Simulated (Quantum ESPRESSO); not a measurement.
# BP (F-43m): what a setting does to the phonons, part 5 of 8

Which settings are enough for the phonons of BP (F-43m)?

Quantum ESPRESSO 7.5; DFT LDA, scalar-relativistic, plane waves, PseudoDojo norm-conserving pseudopotentials.

So far. Step 19 (The series together: ecutwfc): The optical modes lie up to 1.5 cm⁻¹ from the reference run of the series, and 0.04 cm⁻¹ in the run next to it. These are the frequencies of ph.x before the sum rule. Step 30 (Linear response at Γ, k mesh 12×12×12): The highest optical mode without the LO-TO term lies at 821.4 cm⁻¹, -0.3 from the run before. The relaxed cell has a = 4.487 Å (conventional setting).

### Step 31. Self-consistent run for the response, k mesh 16×16×16

scf.in reads:

```
&CONTROL
  calculation = 'scf'
  prefix      = 'x'
  outdir      = './tmp'
  pseudo_dir  = './pseudo'
  tprnfor     = .true.
  tstress     = .true.
/
&SYSTEM
  ibrav       = 2
  celldm(1)   = 8.47884898
  nat         = 2
  ntyp        = 2
  ecutwfc     = 76.0
  occupations = 'fixed'
  nbnd        = 6
/
&ELECTRONS
  conv_thr         = 1.0d-12
  mixing_beta      = 0.7
  electron_maxstep = 100
/
ATOMIC_SPECIES
 B      10.8100  B.upf
 P      30.9738  P.upf
ATOMIC_POSITIONS crystal
 B      0.000000000   0.000000000   0.000000000
 P      0.250000000   0.250000000   0.250000000
K_POINTS automatic
 16 16 16 0 0 0
```

Run with:

```bash
$ OMP_NUM_THREADS=1 mpirun -n 4 pw.x -nk 4 -in scf.in > scf.out
```

What it wrote:

```text
[banners, grids, parts of the stress and lines that vanish by symmetry left out]
[banner, memory and clock lines left out]
Program PWSCF v.7.5

[...]
kinetic-energy cutoff     =      76.0000  Ry
     charge density cutoff     =     304.0000  Ry
     scf convergence threshold =      1.0E-12
[...]
Exchange-correlation= SLA  PW   NOGX NOGC
                           (   1   4   0   0   0   0   0)
[...]
24 Sym. Ops. (no inversion) found
[...]
number of k points=   145
[...]
c_bands:  1 eigenvalues not converged
[...]
c_bands:  1 eigenvalues not converged
[...]
End of self-consistent calculation
[...]
highest occupied, lowest unoccupied level (ev):     9.4860   10.6537
!    total energy              =     -19.89209978 Ry
[...]
convergence has been achieved in  10 iterations
[...]
atom    1 type  1   force =     0.00000000    0.00000000    0.00000000
     atom    2 type  2   force =    -0.00000000   -0.00000000    0.00000000
     Total force =     0.000000     Total SCF correction =     0.000000
[...]
total   stress  (Ry/bohr**3)                   (kbar)     P=       -0.14
[...]
XML data file, charge density, pseudopotentials, collected wavefunctions
```

It took 17 s on 4 MPI ranks of Arm Neoverse N1, shared host; 67 s of CPU time.

### Step 32. Linear response at Γ, k mesh 16×16×16

It starts from a fresh copy of the ground state of step 31.

ph.in reads:

```
phonons
&INPUTPH
  prefix = 'x'
  outdir = './tmp'
  fildyn = 's.dyn'
  tr2_ph = 1.0d-18
  epsil  = .true.
/
0.000000000000 0.000000000000 0.000000000000
```

Run with:

```bash
$ OMP_NUM_THREADS=1 mpirun -n 4 ph.x -nk 4 -in ph.in > ph.out
```

What it wrote:

```text
[banners, grids, parts of the stress and lines that vanish by symmetry left out]
[banner, memory and clock lines left out]
Program PHONON v.7.5

[...]
Exchange-correlation= PW
                           (   1   4   0   0   0   0   0)
[...]
kinetic-energy cut-off    =      76.0000  Ry
     charge density cut-off    =     304.0000  Ry
     convergence threshold     =      1.0E-18
[...]
Exchange-correlation= PW
                           (   1   4   0   0   0   0   0)
[...]
q = (   0.0000000   0.0000000   0.0000000 )
     25 Sym.Ops. (with q -> -q+G )
     G cutoff =  553.5892  (  13635 G-vectors)     FFT grid: ( 36, 36, 36)
     number of k points=   145
[...]
Mode symmetry, T_d (-43m)  point group:
[...]
Dielectric constant
[...]
End of electric fields calculation
          Dielectric constant in cartesian axis
          (       9.138758943       0.000000000      -0.000000000 )
[...]
Ey  (        0.00000       -0.64411        0.00000 )
      Ez  (        0.00000        0.00000       -0.64411 )
           atom    2  P     Mean Z*:        0.64393
      Ex  (        0.64393        0.00000        0.00000 )
      Ey  (        0.00000        0.64393        0.00000 )
      Ez  (        0.00000        0.00000        0.64393 )
          Effective charges Sum: Mean:       -0.00018
[...]
Effective charges (d Force / dE) in cartesian axis with asr applied:
           atom    1  B     Mean Z*:       -0.64402
[...]
atom    2  P     Mean Z*:        0.64402
[...]
q = (    0.000000000   0.000000000   0.000000000 )
[...]
freq (    1) =      -0.018091 [THz] =      -0.603454 [cm-1]
     freq (    2) =      -0.018091 [THz] =      -0.603454 [cm-1]
     freq (    3) =      -0.018091 [THz] =      -0.603454 [cm-1]
     freq (    4) =      24.623335 [THz] =     821.346036 [cm-1]
     freq (    5) =      24.623335 [THz] =     821.346036 [cm-1]
     freq (    6) =      24.623335 [THz] =     821.346036 [cm-1]
[...]
Mode symmetry, T_d (-43m)  point group:
     freq (   1-   3) =         -0.6  [cm-1]   --> T_2  G_15 P_4   I+R
     freq (   4-   6) =        821.3  [cm-1]   --> T_2  G_15 P_4   I+R
```

Elapsed: 3.6 min, on 4 MPI ranks.

The highest optical mode without the LO-TO term lies at 821.4 cm⁻¹, +0.0 from the run before.

### Step 33. The series together: k divisions

No sum rule. Series, by row:

```csv
k divisions (longest),mode 1 (cm⁻¹),mode 2 (cm⁻¹),mode 3 (cm⁻¹),mode 4 (cm⁻¹),mode 5 (cm⁻¹),mode 6 (cm⁻¹),mean ε∞,pressure (GPa),CPU time (s)
2,0.66,0.66,0.66,966.6,966.6,966.6,32.33,15.68,45.5
3,0.32,0.32,0.32,866.1,866.1,866.1,18.41,3.62,44.9
4,-0.52,-0.52,-0.52,836.9,836.9,836.9,13.67,1.1,70
6,-0.6,-0.6,-0.6,823.5,823.5,823.5,10.35,0.12,118.9
8,-0.41,-0.41,-0.41,821.6,821.6,821.6,9.46,0.01,220.6
12,-0.52,-0.52,-0.52,821.4,821.4,821.4,9.159,-0.01,463.6
16,-0.6,-0.6,-0.6,821.4,821.4,821.4,9.139,-0.01,924.7
```

Shifts of the modes along the series. Frequency less that of the tightest run, optical mode 1 against k divisions:

```csv
k divisions,"frequency less that of the tightest run, optical mode 1 (cm⁻¹)"
2.00,145
3.00,44.7
4.00,15.6
6.00,2.11
8.00,0.3
12.00,0
16.00,0
```

The loosest runs are far off; in its optical modes the run next to the reference lies 0.00 cm⁻¹ from it.

### Step 34. Self-consistent run for the response, ecutrho 304 Ry

Edit scf.in of step 31 so:

```diff
@@ -29,2 +29,2 @@
 K_POINTS automatic
- 16 16 16 0 0 0
+ 12 12 12 0 0 0
```

Run with:

```bash
$ OMP_NUM_THREADS=1 mpirun -n 4 pw.x -nk 4 -in scf.in > scf.out
```

What it wrote:

```text
[banners, grids, parts of the stress and lines that vanish by symmetry left out]
[banner, memory and clock lines left out]
Program PWSCF v.7.5

[...]
kinetic-energy cutoff     =      76.0000  Ry
     charge density cutoff     =     304.0000  Ry
     scf convergence threshold =      1.0E-12
[...]
Exchange-correlation= SLA  PW   NOGX NOGC
                           (   1   4   0   0   0   0   0)
[...]
24 Sym. Ops. (no inversion) found
[...]
number of k points=    72
[...]
c_bands:  1 eigenvalues not converged
[...]
End of self-consistent calculation
[...]
highest occupied, lowest unoccupied level (ev):     9.4860   10.6430
!    total energy              =     -19.89209604 Ry
[...]
convergence has been achieved in  10 iterations
[...]
atom    1 type  1   force =     0.00000000   -0.00000000    0.00000000
     atom    2 type  2   force =    -0.00000000   -0.00000000    0.00000000
     Total force =     0.000000     Total SCF correction =     0.000000
[...]
total   stress  (Ry/bohr**3)                   (kbar)     P=       -0.14
[...]
XML data file, charge density, pseudopotentials, collected wavefunctions
```

Wall time 8.9 s (4 MPI ranks); 35 s of CPU time.

### Step 35. Zone-centre response, ecutrho 304 Ry

The density cutoff sets the real-space grid. Four times the wave cutoff is exact for the density of norm-conserving files; finer grids help exchange and correlation, core corrections and augmentation charges.

It starts from a fresh copy of the ground state of step 34.

ph.in is that of step 32.

Run with:

```bash
$ OMP_NUM_THREADS=1 mpirun -n 4 ph.x -nk 4 -in ph.in > ph.out
```

What it wrote:

```text
[banners, grids, parts of the stress and lines that vanish by symmetry left out]
[banner, memory and clock lines left out]
Program PHONON v.7.5

[...]
Exchange-correlation= PW
                           (   1   4   0   0   0   0   0)
[...]
kinetic-energy cut-off    =      76.0000  Ry
     charge density cut-off    =     304.0000  Ry
     convergence threshold     =      1.0E-18
[...]
Exchange-correlation= PW
                           (   1   4   0   0   0   0   0)
[...]
q = (   0.0000000   0.0000000   0.0000000 )
     25 Sym.Ops. (with q -> -q+G )
     G cutoff =  553.5892  (  13635 G-vectors)     FFT grid: ( 36, 36, 36)
     number of k points=    72
[...]
Mode symmetry, T_d (-43m)  point group:
[...]
Dielectric constant
[...]
End of electric fields calculation
          Dielectric constant in cartesian axis
          (       9.159320760       0.000000000       0.000000000 )
[...]
Ey  (        0.00000       -0.64571        0.00000 )
      Ez  (        0.00000        0.00000       -0.64571 )
           atom    2  P     Mean Z*:        0.64207
      Ex  (        0.64207        0.00000        0.00000 )
      Ey  (        0.00000        0.64207        0.00000 )
      Ez  (        0.00000        0.00000        0.64207 )
          Effective charges Sum: Mean:       -0.00364
[...]
Effective charges (d Force / dE) in cartesian axis with asr applied:
           atom    1  B     Mean Z*:       -0.64389
[...]
atom    2  P     Mean Z*:        0.64389
[...]
q = (    0.000000000   0.000000000   0.000000000 )
[...]
freq (    1) =      -0.015733 [THz] =      -0.524809 [cm-1]
     freq (    2) =      -0.015733 [THz] =      -0.524809 [cm-1]
     freq (    3) =      -0.015733 [THz] =      -0.524809 [cm-1]
     freq (    4) =      24.623570 [THz] =     821.353891 [cm-1]
     freq (    5) =      24.623570 [THz] =     821.353891 [cm-1]
     freq (    6) =      24.623570 [THz] =     821.353891 [cm-1]
[...]
Mode symmetry, T_d (-43m)  point group:
     freq (   1-   3) =         -0.5  [cm-1]   --> T_2  G_15 P_4   I+R
     freq (   4-   6) =        821.4  [cm-1]   --> T_2  G_15 P_4   I+R
```

It took 1.7 min on 4 MPI ranks; 7 min of CPU time.

The highest optical mode without the LO-TO term lies at 821.4 cm⁻¹.

### Step 36. Ground state, ecutrho 456 Ry

Edit scf.in of step 34 so:

```diff
@@ -14,2 +14,3 @@
   ecutwfc     = 76.0
+  ecutrho     = 456.0
   occupations = 'fixed'
```

Run with:

```bash
$ OMP_NUM_THREADS=1 mpirun -n 4 pw.x -nk 4 -in scf.in > scf.out
```

What it wrote:

```text
[banners, grids, parts of the stress and lines that vanish by symmetry left out]
[banner, memory and clock lines left out]
Program PWSCF v.7.5

[...]
kinetic-energy cutoff     =      76.0000  Ry
     charge density cutoff     =     456.0000  Ry
     scf convergence threshold =      1.0E-12
[...]
Exchange-correlation= SLA  PW   NOGX NOGC
                           (   1   4   0   0   0   0   0)
[...]
24 Sym. Ops. (no inversion) found
[...]
number of k points=    72
[...]
c_bands:  1 eigenvalues not converged
[...]
End of self-consistent calculation
[...]
highest occupied, lowest unoccupied level (ev):     9.4860   10.6430
!    total energy              =     -19.89209604 Ry
[...]
convergence has been achieved in  10 iterations
[...]
atom    1 type  1   force =    -0.00000000   -0.00000000    0.00000000
     atom    2 type  2   force =     0.00000000    0.00000000   -0.00000000
     Total force =     0.000000     Total SCF correction =     0.000000
[...]
total   stress  (Ry/bohr**3)                   (kbar)     P=       -0.14
[...]
XML data file, charge density, pseudopotentials, collected wavefunctions
```

Wall time 8.8 s (4 MPI ranks).

### Step 37. Linear response at Γ, ecutrho 456 Ry

It starts from a fresh copy of the ground state of step 36.

ph.in is that of step 35.

Run with:

```bash
$ OMP_NUM_THREADS=1 mpirun -n 4 ph.x -nk 4 -in ph.in > ph.out
```

What it wrote:

```text
[banners, grids, parts of the stress and lines that vanish by symmetry left out]
[banner, memory and clock lines left out]
Program PHONON v.7.5

[...]
Exchange-correlation= PW
                           (   1   4   0   0   0   0   0)
[...]
kinetic-energy cut-off    =      76.0000  Ry
     charge density cut-off    =     456.0000  Ry
     convergence threshold     =      1.0E-18
[...]
Exchange-correlation= PW
                           (   1   4   0   0   0   0   0)
[...]
q = (   0.0000000   0.0000000   0.0000000 )
     25 Sym.Ops. (with q -> -q+G )
     G cutoff =  830.3839  (  25101 G-vectors)     FFT grid: ( 45, 45, 45)
     G cutoff =  553.5892  (  13635 G-vectors)  smooth grid: ( 36, 36, 36)
     number of k points=    72
[...]
Mode symmetry, T_d (-43m)  point group:
[...]
Dielectric constant
[...]
End of electric fields calculation
          Dielectric constant in cartesian axis
[...]
Ey  (        0.00000       -0.64571        0.00000 )
      Ez  (        0.00000        0.00000       -0.64571 )
           atom    2  P     Mean Z*:        0.64207
      Ex  (        0.64207        0.00000       -0.00000 )
      Ey  (       -0.00000        0.64207        0.00000 )
      Ez  (       -0.00000        0.00000        0.64207 )
          Effective charges Sum: Mean:       -0.00364
[...]
Effective charges (d Force / dE) in cartesian axis with asr applied:
           atom    1  B     Mean Z*:       -0.64389
[...]
atom    2  P     Mean Z*:        0.64389
[...]
q = (    0.000000000   0.000000000   0.000000000 )
[...]
freq (    1) =      -0.015634 [THz] =      -0.521493 [cm-1]
     freq (    2) =      -0.015634 [THz] =      -0.521493 [cm-1]
     freq (    3) =      -0.015634 [THz] =      -0.521493 [cm-1]
     freq (    4) =      24.623570 [THz] =     821.353897 [cm-1]
     freq (    5) =      24.623570 [THz] =     821.353897 [cm-1]
     freq (    6) =      24.623570 [THz] =     821.353897 [cm-1]
[...]
Mode symmetry, T_d (-43m)  point group:
     freq (   1-   3) =         -0.5  [cm-1]   --> T_2  G_15 P_4   I+R
     freq (   4-   6) =        821.4  [cm-1]   --> T_2  G_15 P_4   I+R
```

Run time: 1.8 min. Hardware: 4 MPI ranks.

The highest optical mode without the LO-TO term lies at 821.4 cm⁻¹, +0.0 from the run before.

### Step 38. Self-consistent run for the response, ecutrho 608 Ry

Edit scf.in of step 36 so:

```diff
@@ -14,3 +14,3 @@
   ecutwfc     = 76.0
-  ecutrho     = 456.0
+  ecutrho     = 608.0
   occupations = 'fixed'
```

Run with:

```bash
$ OMP_NUM_THREADS=1 mpirun -n 4 pw.x -nk 4 -in scf.in > scf.out
```

What it wrote:

```text
[banners, grids, parts of the stress and lines that vanish by symmetry left out]
[banner, memory and clock lines left out]
Program PWSCF v.7.5

[...]
kinetic-energy cutoff     =      76.0000  Ry
     charge density cutoff     =     608.0000  Ry
     scf convergence threshold =      1.0E-12
[...]
Exchange-correlation= SLA  PW   NOGX NOGC
                           (   1   4   0   0   0   0   0)
[...]
24 Sym. Ops. (no inversion) found
[...]
number of k points=    72
[...]
c_bands:  1 eigenvalues not converged
[...]
End of self-consistent calculation
[...]
highest occupied, lowest unoccupied level (ev):     9.4860   10.6430
!    total energy              =     -19.89209604 Ry
[...]
convergence has been achieved in  10 iterations
[...]
atom    1 type  1   force =    -0.00000000   -0.00000000    0.00000000
     atom    2 type  2   force =     0.00000000    0.00000000   -0.00000000
     Total force =     0.000000     Total SCF correction =     0.000000
[...]
total   stress  (Ry/bohr**3)                   (kbar)     P=       -0.14
[...]
XML data file, charge density, pseudopotentials, collected wavefunctions
```

Run time: 9.7 s. Hardware: 4 MPI ranks; 37 s of CPU time.

### Step 39. Zone-centre response, ecutrho 608 Ry

It starts from a fresh copy of the ground state of step 38.

ph.in is that of step 37.

Run with:

```bash
$ OMP_NUM_THREADS=1 mpirun -n 4 ph.x -nk 4 -in ph.in > ph.out
```

What it wrote:

```text
[banners, grids, parts of the stress and lines that vanish by symmetry left out]
[banner, memory and clock lines left out]
Program PHONON v.7.5

[...]
Exchange-correlation= PW
                           (   1   4   0   0   0   0   0)
[...]
kinetic-energy cut-off    =      76.0000  Ry
     charge density cut-off    =     608.0000  Ry
     convergence threshold     =      1.0E-18
[...]
Exchange-correlation= PW
                           (   1   4   0   0   0   0   0)
[...]
q = (   0.0000000   0.0000000   0.0000000 )
     25 Sym.Ops. (with q -> -q+G )
     G cutoff = 1107.1785  (  38709 G-vectors)     FFT grid: ( 48, 48, 48)
     G cutoff =  553.5892  (  13635 G-vectors)  smooth grid: ( 36, 36, 36)
     number of k points=    72
[...]
Mode symmetry, T_d (-43m)  point group:
[...]
Dielectric constant
[...]
End of electric fields calculation
          Dielectric constant in cartesian axis
[...]
Ey  (        0.00000       -0.64571        0.00000 )
      Ez  (        0.00000       -0.00000       -0.64571 )
           atom    2  P     Mean Z*:        0.64207
      Ex  (        0.64207        0.00000        0.00000 )
      Ey  (        0.00000        0.64207       -0.00000 )
      Ez  (        0.00000        0.00000        0.64207 )
          Effective charges Sum: Mean:       -0.00364
[...]
Effective charges (d Force / dE) in cartesian axis with asr applied:
           atom    1  B     Mean Z*:       -0.64389
[...]
atom    2  P     Mean Z*:        0.64389
[...]
q = (    0.000000000   0.000000000   0.000000000 )
[...]
freq (    1) =      -0.015619 [THz] =      -0.521000 [cm-1]
     freq (    2) =      -0.015619 [THz] =      -0.521000 [cm-1]
     freq (    3) =      -0.015619 [THz] =      -0.521000 [cm-1]
     freq (    4) =      24.623570 [THz] =     821.353898 [cm-1]
     freq (    5) =      24.623570 [THz] =     821.353898 [cm-1]
     freq (    6) =      24.623570 [THz] =     821.353898 [cm-1]
[...]
Mode symmetry, T_d (-43m)  point group:
     freq (   1-   3) =         -0.5  [cm-1]   --> T_2  G_15 P_4   I+R
     freq (   4-   6) =        821.4  [cm-1]   --> T_2  G_15 P_4   I+R
```

The job ended after 2 min (4 MPI ranks; 7.7 min of CPU time).

The highest optical mode without the LO-TO term lies at 821.4 cm⁻¹, +0.0 from the run before.

### Step 40. Ground state, ecutrho 760 Ry

Edit scf.in of step 38 so:

```diff
@@ -14,3 +14,3 @@
   ecutwfc     = 76.0
-  ecutrho     = 608.0
+  ecutrho     = 760.0
   occupations = 'fixed'
```

Run with:

```bash
$ OMP_NUM_THREADS=1 mpirun -n 4 pw.x -nk 4 -in scf.in > scf.out
```

What it wrote:

```text
[banners, grids, parts of the stress and lines that vanish by symmetry left out]
[banner, memory and clock lines left out]
Program PWSCF v.7.5

[...]
kinetic-energy cutoff     =      76.0000  Ry
     charge density cutoff     =     760.0000  Ry
     scf convergence threshold =      1.0E-12
[...]
Exchange-correlation= SLA  PW   NOGX NOGC
                           (   1   4   0   0   0   0   0)
[...]
24 Sym. Ops. (no inversion) found
[...]
number of k points=    72
[...]
c_bands:  1 eigenvalues not converged
[...]
End of self-consistent calculation
[...]
highest occupied, lowest unoccupied level (ev):     9.4860   10.6430
!    total energy              =     -19.89209604 Ry
[...]
convergence has been achieved in  10 iterations
[...]
atom    1 type  1   force =    -0.00000000   -0.00000000    0.00000000
     atom    2 type  2   force =    -0.00000000    0.00000000    0.00000000
     Total force =     0.000000     Total SCF correction =     0.000000
[...]
total   stress  (Ry/bohr**3)                   (kbar)     P=       -0.14
[...]
XML data file, charge density, pseudopotentials, collected wavefunctions
```

Elapsed: 10 s, on 4 MPI ranks; 38 s of CPU time.

### Step 41. Zone-centre response, ecutrho 760 Ry

It starts from a fresh copy of the ground state of step 40.

ph.in is that of step 39.

Run with:

```bash
$ OMP_NUM_THREADS=1 mpirun -n 4 ph.x -nk 4 -in ph.in > ph.out
```

What it wrote:

```text
[banners, grids, parts of the stress and lines that vanish by symmetry left out]
[banner, memory and clock lines left out]
Program PHONON v.7.5

[...]
Exchange-correlation= PW
                           (   1   4   0   0   0   0   0)
[...]
kinetic-energy cut-off    =      76.0000  Ry
     charge density cut-off    =     760.0000  Ry
     convergence threshold     =      1.0E-18
[...]
Exchange-correlation= PW
                           (   1   4   0   0   0   0   0)
[...]
q = (   0.0000000   0.0000000   0.0000000 )
     25 Sym.Ops. (with q -> -q+G )
     G cutoff = 1383.9731  (  53977 G-vectors)     FFT grid: ( 54, 54, 54)
     G cutoff =  553.5892  (  13635 G-vectors)  smooth grid: ( 36, 36, 36)
     number of k points=    72
[...]
Mode symmetry, T_d (-43m)  point group:
[...]
Dielectric constant
[...]
End of electric fields calculation
          Dielectric constant in cartesian axis
[...]
Ey  (        0.00000       -0.64571       -0.00000 )
      Ez  (        0.00000       -0.00000       -0.64571 )
           atom    2  P     Mean Z*:        0.64207
      Ex  (        0.64207       -0.00000       -0.00000 )
      Ey  (       -0.00000        0.64207       -0.00000 )
      Ez  (       -0.00000       -0.00000        0.64207 )
          Effective charges Sum: Mean:       -0.00364
[...]
Effective charges (d Force / dE) in cartesian axis with asr applied:
           atom    1  B     Mean Z*:       -0.64389
[...]
atom    2  P     Mean Z*:        0.64389
[...]
q = (    0.000000000   0.000000000   0.000000000 )
[...]
freq (    1) =      -0.015622 [THz] =      -0.521085 [cm-1]
     freq (    2) =      -0.015622 [THz] =      -0.521085 [cm-1]
     freq (    3) =      -0.015622 [THz] =      -0.521085 [cm-1]
     freq (    4) =      24.623570 [THz] =     821.353898 [cm-1]
     freq (    5) =      24.623570 [THz] =     821.353898 [cm-1]
     freq (    6) =      24.623570 [THz] =     821.353898 [cm-1]
[...]
Mode symmetry, T_d (-43m)  point group:
     freq (   1-   3) =         -0.5  [cm-1]   --> T_2  G_15 P_4   I+R
     freq (   4-   6) =        821.4  [cm-1]   --> T_2  G_15 P_4   I+R
```

The job ended after 2.1 min (4 MPI ranks; 8.2 min of CPU time).

The highest optical mode without the LO-TO term lies at 821.4 cm⁻¹, +0.0 from the run before.

(Continued in part 6 of 8.)

[Host names and launcher messages were left out of these logs when they were recorded.]

[Logs are printed without paths, hosts, clocks, repeated set-up lines and the standing remarks that a program may print on its own settings, such as how far it seeks lower states.]

[Hosts, paths, dates, database ids (printed as entryN), source tags and the programs' standing remarks are cut or masked in the printed files.]
